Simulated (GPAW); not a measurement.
# O K ELNES/XANES of Ca3GeO (Pm-3m) from DFT

What does one-electron theory with a core hole give for the O K edge of Ca3GeO (Pm-3m)?

Main program and level: GPAW 26.7.0; X-ray absorption from dipole matrix elements to empty bands, plane-wave PAW LDA.

## 1. The structure

Symmetry: Pm-3m, No. 221, cubic system. Conventional cell: a = 4.728 Å, b = 4.728 Å, c = 4.728 Å, α = 90.00°, β = 90.00°, γ = 90.00°. Ge has 12 Ca at 3.34 Å nearest. Nearest to Ca lie 2 O at 2.36 Å. Nearest to O lie 6 Ca at 2.36 Å. Farther neighbours and most contacts between anions are not listed.

Structure file:

```cif
data_structure
_symmetry_space_group_name_H-M 'P 1'
_symmetry_Int_Tables_number 1
_cell_length_a 4.7280
_cell_length_b 4.7280
_cell_length_c 4.7280
_cell_angle_alpha 90.000
_cell_angle_beta 90.000
_cell_angle_gamma 90.000
_cell_volume 105.69
loop_
_atom_site_label
_atom_site_type_symbol
_atom_site_fract_x
_atom_site_fract_y
_atom_site_fract_z
_atom_site_occupancy
Ge1 Ge 0.00000 0.00000 0.00000 1
Ca2 Ca 0.50000 0.00000 0.50000 1
Ca3 Ca 0.00000 0.50000 0.50000 1
Ca4 Ca 0.50000 0.50000 0.00000 1
O5 O 0.50000 0.50000 0.50000 1
```

## 2. Ground state of the crystal

A plain self-consistent run shows whether there is a gap, which decides the set-up of the core-hole run.

File scf.py:

```python
import numpy as np
from ase import Atoms
from ase.parallel import parprint, paropen
from gpaw import GPAW, PW, FermiDirac, Mixer, MixerDif, setup_paths
from gpaw.test import gen
setup_paths.insert(0, '.')
gen('O', name='nch1s', xcname='LDA', corehole=(1, 0, 0), write_xml=True)
from gpaw.mpi import world
world.barrier()

atoms = Atoms('GeCa3O',
    cell=[[4.728, 0, 0],
     [0, 4.728, 0],
     [0, 0, 4.728]],
    scaled_positions=[[0, 0, 0],
     [0.5, 0, 0.5],
     [0, 0.5, 0.5],
     [0.5, 0.5, 0],
     [0.5, 0.5, 0.5]],
    pbc=True)
atoms.calc = calc = GPAW(legacy_gpaw=True, mode=PW(500), xc='LDA', setups={4: 'nch1s'},
    kpts={'size': (5, 5, 5), 'gamma': True}, occupations=FermiDirac(0.05),
    charge=0, mixer=Mixer(0.1, 5, 50), maxiter=150,
    convergence={'density': 0.0001}, txt='scf.txt')
energy = atoms.get_potential_energy() + calc.get_reference_energy()
ef = calc.get_fermi_level()
out = dict(energy=energy, fermi=ef, forces=atoms.get_forces().tolist())
parprint(f'all-electron energy {energy:.4f} eV, Fermi level {ef:.4f} eV')
ev = np.array([[calc.get_eigenvalues(k, s) for k in range(len(calc.get_ibz_k_points()))] for s in range(calc.get_number_of_spins())])
out['homo'], out['lumo'], out['counts'] = ev[ev < ef].max(), ev[ev > ef].min(), sorted(set((ev < ef).sum((0, 2)).tolist()))
out['filled'] = (ev[:, 0] < ef).sum(1).tolist()
import json
with paropen('out.json', 'w') as f:
    json.dump(out, f)
```

Launch:

```bash
OMP_NUM_THREADS=1 mpirun -n 4 gpaw python scf.py
```

Numbers of over 12 decimals in the logs are rounded to 6 here.

The program printed:

```text
Input parameters:
  convergence: {density: 0.0001}
  kpts: {gamma: True,
         size: (5, 5, 5)}
  maxiter: 150
  mixer: {backend: pulay,
          beta: 0.1,
          method: separate,
          nmaxold: 5,
          weight: 50}
  mode: {ecut: 500.0,
         name: pw}
  occupations: {fixmagmom: False,
                name: fermi-dirac,
                width: 0.05}
  setups: {4: nch1s}

Initialize ...

[... PAW data sets ...]

Reference energy: -114444.964346  # eV

Spin-paired calculation

[... convergence settings ...]
Symmetries present (total): 48
  [... symmetry matrices ...]

125 k-points: 5 x 5 x 5 Monkhorst-Pack grid
10 k-points in the irreducible part of the Brillouin zone
       k-points in crystal coordinates                weights
   0:     0.00000000    0.00000000    0.00000000          1/125
   1:     0.20000000    0.00000000    0.00000000          6/125
   2:     0.20000000    0.20000000    0.00000000         12/125
   3:     0.20000000    0.20000000    0.20000000          8/125
   4:     0.40000000    0.00000000    0.00000000          6/125
   5:     0.40000000    0.20000000    0.00000000         24/125
   6:     0.40000000    0.20000000    0.20000000         24/125
   7:     0.40000000    0.40000000    0.00000000         12/125
   8:     0.40000000    0.40000000    0.20000000         24/125
   9:     0.40000000    0.40000000    0.40000000          8/125

Wave functions: Plane wave expansion
  Cutoff energy: 500.000 eV
  Number of coefficients (min, max): 2668, 2721
  Pulay-stress correction: 0.000000 eV/Ang^3 (de/decut=0.000000)
  Using FFTW library
  Wavefunction extrapolation:
    Improved wavefunction reuse through dual PAW basis

Occupation numbers: Fermi-Dirac:
  width: 0.0500  # eV

Eigensolver
   Davidson(niter=2)

Densities:
  Coarse grid: 25*25*25 grid
  Fine grid: 50*50*50 grid
  Total Charge: 0.000000

Density mixing:
  Method: separate
  Backend: pulay
  Linear mixing parameter: 0.1
  old densities: 5
  Width of damping distribution: 1.1
  Damping of long wavelength oscillations: 50

[... Hamiltonian set-up ...]
Number of atoms: 5
Number of atomic orbitals: 23
Number of bands in calculation: 23
Number of valence electrons: 40
Bands to converge: occupied

... initialized

Initializing position-dependent things.

Density initialized from atomic densities
Creating initial wave functions:
  23 bands from LCAO basis set

Positions:
   0 Ge     0.000000    0.000000    0.000000    ( 0.0000,  0.0000,  0.0000)
   1 Ca     2.364000    0.000000    2.364000    ( 0.0000,  0.0000,  0.0000)
   2 Ca     0.000000    2.364000    2.364000    ( 0.0000,  0.0000,  0.0000)
   3 Ca     2.364000    2.364000    0.000000    ( 0.0000,  0.0000,  0.0000)
   4 O      2.364000    2.364000    2.364000    ( 0.0000,  0.0000,  0.0000)

Unit cell:
           periodic     x           y           z      points  spacing
  1. axis:    yes    4.728000    0.000000    0.000000    25     0.1891
  2. axis:    yes    0.000000    4.728000    0.000000    25     0.1891
  3. axis:    yes    0.000000    0.000000    4.728000    25     0.1891

  Lengths:   4.728000   4.728000   4.728000
  Angles:   90.000000  90.000000  90.000000

Effective grid spacing dv^(1/3) = 0.1891

iter:   1   -26.851476
iter:   2   -26.404470   -0.47  -1.07
iter:   3   -26.026412   -0.73  -1.21
iter:   4   -26.064180   -1.44  -1.41
iter:   5   -26.058311   -2.23  -1.53
iter:   6   -26.058096c  -2.18  -2.15
iter:   7   -26.060332c  -3.14  -2.54
iter:   8   -26.056115c  -3.55  -2.46
iter:   9   -26.053756c  -3.54  -2.67
iter:  10   -26.053851c  -4.37  -3.06
iter:  11   -26.053871c  -4.73  -3.12
iter:  12   -26.053926c  -4.52  -3.48
iter:  13   -26.053889c  -5.36  -3.32
iter:  14   -26.053868c  -5.65  -3.55
iter:  15   -26.053853c  -5.44  -3.73
iter:  16   -26.053854c  -6.15  -4.37c
iter:  17   -26.053854c  -6.65  -4.40c
iter:  18   -26.053854c  -6.79  -4.44c
iter:  19   -26.053854c  -7.31  -4.28c
iter:  20   -26.053855c  -6.79  -4.59c
iter:  21   -26.053854c  -7.24  -4.50c
iter:  22   -26.053854c  -7.92c -4.82c

Converged after 22 iterations.

Dipole moment: (-0.000000, -0.000000, -0.000000) |e|*Ang

Energy contributions relative to reference atoms: (reference = -114444.964346)

Kinetic:        +14.952528
Potential:       -5.171633
External:        +0.000000
XC:             -33.962337
Entropy (-ST):   -0.002741
Local:           -1.871041
SIC:             +0.000000
--------------------------
Free energy:    -26.055224
Extrapolated:   -26.053854

Showing only first 2 kpts
 Kpt  Band  Eigenvalues  Occupancy
  0    18      6.17190    1.55906
  0    19      6.24233    0.92731
  0    20      6.24233    0.92731
  0    21      6.24233    0.92731

  1    18      5.73864    1.99990
  1    19      5.73864    1.99990
  1    20      6.47352    0.01683
  1    21      6.97103    0.00000

Fermi level: 6.23505

No gap
No difference between direct/indirect transitions

Forces in eV/Ang:
  0 Ge   -0.00000   -0.00000   -0.00000
  1 Ca   -0.00000    0.00000    0.00000
  2 Ca    0.00000   -0.00000    0.00000
  3 Ca    0.00000   -0.00000    0.00000
  4 O     0.00000    0.00000    0.00000
Scalar-relativistic atomic LDA calculation for O (Oxygen, Z=8)
Core hole in 1s state (1s occupation: 2.0)
300 radial gridpoints.
|------------------------------------------------|
|------------------------------------------------|
[... the atom generator's iteration count ...]

Energy contributions:
-------------------------
Kinetic:      +74.266897
XC:            -7.772280
Potential:   -141.018865
-------------------------
Total:        -74.524248

state      eigenvalue         ekin         rmax
-----------------------------------------------
1s^2.0 :   -18.772897    28.821965        0.130
2s^2.0 :    -0.872866     3.204810        0.874
2p^4.0 :    -0.337925     2.553337        0.813
-----------------------------------------------
(units: Bohr and Hartree)

Generating PAW setup
Kinetic energy of the core from tauc = 57.689706
Cutoffs:
rc(s)=1.300
rc(p)=1.130
rc(d)=1.170
rc(vbar)=1.300
rc(comp)=1.260
rc(nct)=1.300

Kinetic energy of the core states: 57.643930
Charge: 0.0
Core electrons: 2.0
Valence electrons: 6.0
Pseudo-core charge: 0.000776
Shape function alpha=6.299
Pseudo-electron charge 5.666261
state    eigenvalue         norm
--------------------------------
2s(2) :    -0.872866     1.079797
*s    :     0.127134
2p(4) :    -0.337925     0.876472
*p    :     0.662075
*d    :     0.000000
--------------------------------

Diagonalizing with gridspacing h=0.050

state   all-electron     PAW
-------------------------------
2s:      -0.872866    -0.873954
2p:      -0.337925    -0.341740
*d:                    0.050276
*f:                    0.077289
-------------------------------
all-electron energy -114471.0182 eV, Fermi level 6.2350 eV
```

Wall time 6.1 s (4 MPI ranks of Arm Neoverse V2, shared host); peak memory 0.18 GiB.

The mesh shows no gap, so the system is treated as a metal and the core electron is put at the Fermi level (neutral cell).

## 3. Spectrum without a core hole, O atom 5

Without a hole the spectrum is the empty density of states of the right symmetry on the absorber, weighted by matrix elements. It needs only the small cell and serves as the baseline. The data set with a hole of occupation 0 only carries the core orbital.

The absorber has 6 Ca at 2.36 Å (octahedral, site symmetry m-3m).

File xas.py:

```python
import numpy as np
from ase import Atoms
from ase.parallel import parprint, paropen
from gpaw import GPAW, PW, FermiDirac, Mixer, MixerDif, setup_paths
from gpaw.test import gen
setup_paths.insert(0, '.')
gen('O', name='nch1s', xcname='LDA', corehole=(1, 0, 0), write_xml=True)
from gpaw.mpi import world
world.barrier()

atoms = Atoms('GeCa3O',
    cell=[[4.728, 0, 0],
     [0, 4.728, 0],
     [0, 0, 4.728]],
    scaled_positions=[[0, 0, 0],
     [0.5, 0, 0.5],
     [0, 0.5, 0.5],
     [0.5, 0.5, 0],
     [0.5, 0.5, 0.5]],
    pbc=True)
atoms.calc = calc = GPAW(legacy_gpaw=True, mode=PW(500), xc='LDA', setups={4: 'nch1s'},
    kpts={'size': (7, 7, 7), 'gamma': True}, occupations=FermiDirac(0.1),
    charge=0, mixer=Mixer(0.1, 5, 50), maxiter=150,
    convergence={'density': 0.0001}, txt='scf.txt')
energy = atoms.get_potential_energy() + calc.get_reference_energy()
ef = calc.get_fermi_level()
out = dict(energy=energy, fermi=ef, forces=atoms.get_forces().tolist())
parprint(f'all-electron energy {energy:.4f} eV, Fermi level {ef:.4f} eV')
ev = np.array([[calc.get_eigenvalues(k, s) for k in range(len(calc.get_ibz_k_points()))] for s in range(calc.get_number_of_spins())])
out['homo'], out['lumo'], out['counts'] = ev[ev < ef].max(), ev[ev > ef].min(), sorted(set((ev < ef).sum((0, 2)).tolist()))
out['filled'] = (ev[:, 0] < ef).sum(1).tolist()

from ase.units import Ha
from gpaw.xas import dipole_matrix_elements
nb = int(calc.get_number_of_electrons() / 2) + 66
top, nb = nb, nb + 8 + nb // 12
nscf = calc.fixed_density(kpts={'size': (7, 7, 7), 'gamma': True}, nbands=nb,
    convergence={'bands': top, 'eigenstates': 1e-5}, maxiter=60, txt='nscf.txt')
cell = atoms.cell.array
ops = [cell.T @ U.T @ np.linalg.inv(cell.T) for U in nscf.wfs.kd.symmetry.op_scc]
E = np.arange(-25, 34, 0.1)
fwhm = np.interp(E, [4, 25], [0.9, 3.5])
Y, X, zero, highest = 0, 0, 1e9, 1e9
for spin in range(nscf.get_number_of_spins()):
    wfs = nscf.wfs
    A = dipole_matrix_elements(wfs.setups[4])
    eps = np.zeros((wfs.kd.nibzkpts, nb))
    d = np.zeros((3, A.shape[1], wfs.kd.nibzkpts, nb), complex)
    for kpt in wfs.kpt_u:
        if kpt.s == spin and 4 in kpt.P_ani:
            eps[kpt.k] = kpt.eps_n * Ha
            d[:, :, kpt.k] = (kpt.weight * wfs.nspins / 2) ** 0.5 * np.inner(A, kpt.P_ani[4])
    world.sum(eps)
    world.sum(d)
    T = np.einsum('amkn,bmkn->abkn', d, d.conj()).real
    T = sum(np.einsum('ai,ijkn,bj->abkn', R, T, R) for R in ops) / len(ops)
    empty = eps > ef
    zero, highest = min(zero, eps[empty].min()), min(highest, eps[:, top - 1].min())
    lines = [(eps, T, empty)] if spin == 0 else lines + [(eps, T, empty)]
for eps, T, empty in lines:
    f = np.einsum('aakn->akn', T).reshape(3, -1)
    x = eps.ravel() - zero
    w = np.interp(x, E, fwhm) / 2.35482
    g = np.exp(-0.5 * ((E[:, None] - x) / w) ** 2) / (w * (2 * np.pi) ** 0.5)
    Y = Y + (f * empty.ravel()) @ g.T
    X = X + (f * ~empty.ravel()) @ g.T
out.update(E=E.round(2).tolist(), xas=Y.tolist(), xes=X.tolist(), zero=zero, valid=highest - zero, nk=len(eps), nb=nb)
for i in range(0, len(E), 10):
    parprint(f'{E[i]:7.2f}', *(f'{v:10.3e}' for v in Y[:, i]))
import json
with paropen('out.json', 'w') as f:
    json.dump(out, f)
```

Launch:

```bash
OMP_NUM_THREADS=1 mpirun -n 4 gpaw python xas.py
```

The program printed:

```text
Input parameters:
  convergence: {density: 0.0001}
  kpts: {gamma: True,
         size: (7, 7, 7)}
  maxiter: 150
  mixer: {backend: pulay,
          beta: 0.1,
          method: separate,
          nmaxold: 5,
          weight: 50}
  mode: {ecut: 500.0,
         name: pw}
  occupations: {fixmagmom: False,
                name: fermi-dirac,
                width: 0.1}
  setups: {4: nch1s}

Initialize ...

[...]
*p    :     0.662075
*d    :     0.000000
--------------------------------

Diagonalizing with gridspacing h=0.050

state   all-electron     PAW
-------------------------------
2s:      -0.872866    -0.873954
2p:      -0.337925    -0.341740
*d:                    0.050276
*f:                    0.077289
-------------------------------
all-electron energy -114471.0360 eV, Fermi level 6.1925 eV
[...]
32.00  6.151e-05  6.151e-05  6.151e-05
  33.00  5.925e-05  5.925e-05  5.925e-05
[key lines of the parts left out:]
Converged after 23 iterations.
Dipole moment: (-0.000000, -0.000000, -0.000000) |e|*Ang
Free energy:    -26.075053
Fermi level: 6.19254
```

Elapsed: 23 s, on 4 MPI ranks; peak memory 0.26 GiB; 91 s of CPU time.

The O K spectrum, O atom 5, no core hole (energy from the lowest empty level; intensity scaled to a mean of 1 over the first 20 eV):

| E (eV) | intensity |
| --- | --- |
| -2.0 | 0.00 |
| -1.0 | 0.00 |
| 0.0 | 0.01 |
| 1.0 | 0.69 |
| 2.0 | 1.49 |
| 3.0 | 1.10 |
| 4.0 | 0.82 |
| 5.0 | 2.50 |
| 6.0 | 2.53 |
| 7.0 | 1.29 |
| 8.0 | 1.63 |
| 9.0 | 0.74 |
| 10.0 | 0.39 |
| 11.0 | 0.45 |
| 12.0 | 0.54 |
| 13.0 | 0.69 |
| 14.0 | 0.85 |
| 15.0 | 0.94 |
| 16.0 | 0.84 |
| 17.0 | 0.69 |
| 18.0 | 0.66 |
| 19.0 | 0.69 |
| 20.0 | 0.72 |
| 21.0 | 0.82 |
| 22.0 | 0.90 |
| 23.0 | 0.91 |
| 24.0 | 0.92 |
| 25.0 | 0.93 |
| 26.0 | 0.90 |

Main maxima below 24 eV (height): 1.8 eV (1.56), 5.5 eV (3.00), 8.0 eV (1.63) and 14.9 eV (0.94). A K edge sees empty p states on the absorber.

The same matrix elements for filled bands give the O K emission of O atom 5 (ground-state approximation; energy from the lowest empty level, largest value 1):

| E (eV) | emission |
| --- | --- |
| -24.00 | 0.00 |
| -23.25 | 0.00 |
| -22.50 | 0.00 |
| -21.75 | 0.00 |
| -21.00 | 0.00 |
| -20.25 | 0.00 |
| -19.50 | 0.00 |
| -18.75 | 0.00 |
| -18.00 | 0.00 |
| -17.25 | 0.00 |
| -16.50 | 0.00 |
| -15.75 | 0.00 |
| -15.00 | 0.00 |
| -14.25 | 0.00 |
| -13.50 | 0.00 |
| -12.75 | 0.00 |
| -12.00 | 0.00 |
| -11.25 | 0.00 |
| -10.50 | 0.00 |
| -9.75 | 0.00 |
| -9.00 | 0.00 |
| -8.25 | 0.00 |
| -7.50 | 0.00 |
| -6.75 | 0.00 |
| -6.00 | 0.23 |
| -5.25 | 0.93 |
| -4.50 | 0.72 |
| -3.75 | 0.06 |
| -3.00 | 0.01 |
| -2.25 | 0.03 |
| -1.50 | 0.02 |
| -0.75 | 0.01 |
| 0.00 | 0.00 |
| 0.75 | 0.00 |
| 1.50 | 0.00 |
| 2.25 | 0.00 |
| 3.00 | 0.00 |

Emission maxima: -5.0 eV (1.00).

## 4. Reference energy of the supercell

The photon energy needs a difference of total energies, so the cell and mesh of the coming hole run are first run without a hole.

scf.py: that of step 2 with these lines changed.

```diff
@@ -10,14 +10,19 @@
 
-atoms = Atoms('GeCa3O',
-    cell=[[4.728, 0, 0],
-     [0, 4.728, 0],
-     [0, 0, 4.728]],
+atoms = Atoms('Ge2Ca6O2',
+    cell=[[4.728, 0, 4.728],
+     [0, 4.728, 4.728],
+     [-4.728, 0, 4.728]],
     scaled_positions=[[0, 0, 0],
      [0.5, 0, 0.5],
+     [0.5, 0, 0],
+     [0, 0, 0.5],
+     [0, 0.5, 0],
+     [0.5, 0.5, 0.5],
      [0, 0.5, 0.5],
      [0.5, 0.5, 0],
-     [0.5, 0.5, 0.5]],
+     [0.25, 0.5, 0.75],
+     [0.75, 0.5, 0.25]],
     pbc=True)
-atoms.calc = calc = GPAW(legacy_gpaw=True, mode=PW(500), xc='LDA', setups={4: 'nch1s'},
-    kpts={'size': (5, 5, 5), 'gamma': True}, occupations=FermiDirac(0.05),
+atoms.calc = calc = GPAW(legacy_gpaw=True, mode=PW(500), xc='LDA', setups={8: 'nch1s'},
+    kpts={'size': (5, 5, 5), 'gamma': True}, occupations=FermiDirac(0.1),
     charge=0, mixer=Mixer(0.1, 5, 50), maxiter=150,
```

Launch:

```bash
OMP_NUM_THREADS=1 mpirun -n 4 gpaw python scf.py
```

The program printed:

```text
Input parameters:
  convergence: {density: 0.0001}
  kpts: {gamma: True,
         size: (5, 5, 5)}
  maxiter: 150
  mixer: {backend: pulay,
          beta: 0.1,
          method: separate,
          nmaxold: 5,
          weight: 50}
  mode: {ecut: 500.0,
         name: pw}
  occupations: {fixmagmom: False,
                name: fermi-dirac,
                width: 0.1}
  setups: {8: nch1s}

Initialize ...

[...]
2s(2) :    -0.872866     1.079797
*s    :     0.127134
2p(4) :    -0.337925     0.876472
*p    :     0.662075
*d    :     0.000000
--------------------------------

Diagonalizing with gridspacing h=0.050

state   all-electron     PAW
-------------------------------
2s:      -0.872866    -0.873954
2p:      -0.337925    -0.341740
*d:                    0.050276
*f:                    0.077289
-------------------------------
all-electron energy -228942.0824 eV, Fermi level 6.2205 eV
[key lines of the parts left out:]
Converged after 24 iterations.
Dipole moment: (-0.000000, -0.000000, -0.000000) |e|*Ang
Free energy:    -52.158960
Fermi level: 6.22047
```

Wall time 29 s (4 MPI ranks); peak memory 0.23 GiB; 2 min of CPU time.

Reference energy: -228942.082 eV with the cores included.

(Continued in part 2 of 3.)

[Banner, clock and machine lines of the logs are left out without a mark of their own.]

[Logs are printed without paths, hosts, clocks, repeated set-up lines and the standing remarks that a program may print on its own settings, such as how far it seeks lower states.]

[Hosts, paths, dates, database ids (printed as entryN), source tags and the programs' standing remarks are cut or masked in the printed files.]

[Lists of maxima count a maximum above −3 eV only where it reaches 4 % of the highest in the window and stands out from its surroundings by 2 % of it (1.5 % where it reaches 55 %); shoulders and weaker maxima are passed over, and of the rest the first, up to two pre-edge ones and the few strongest are named.]
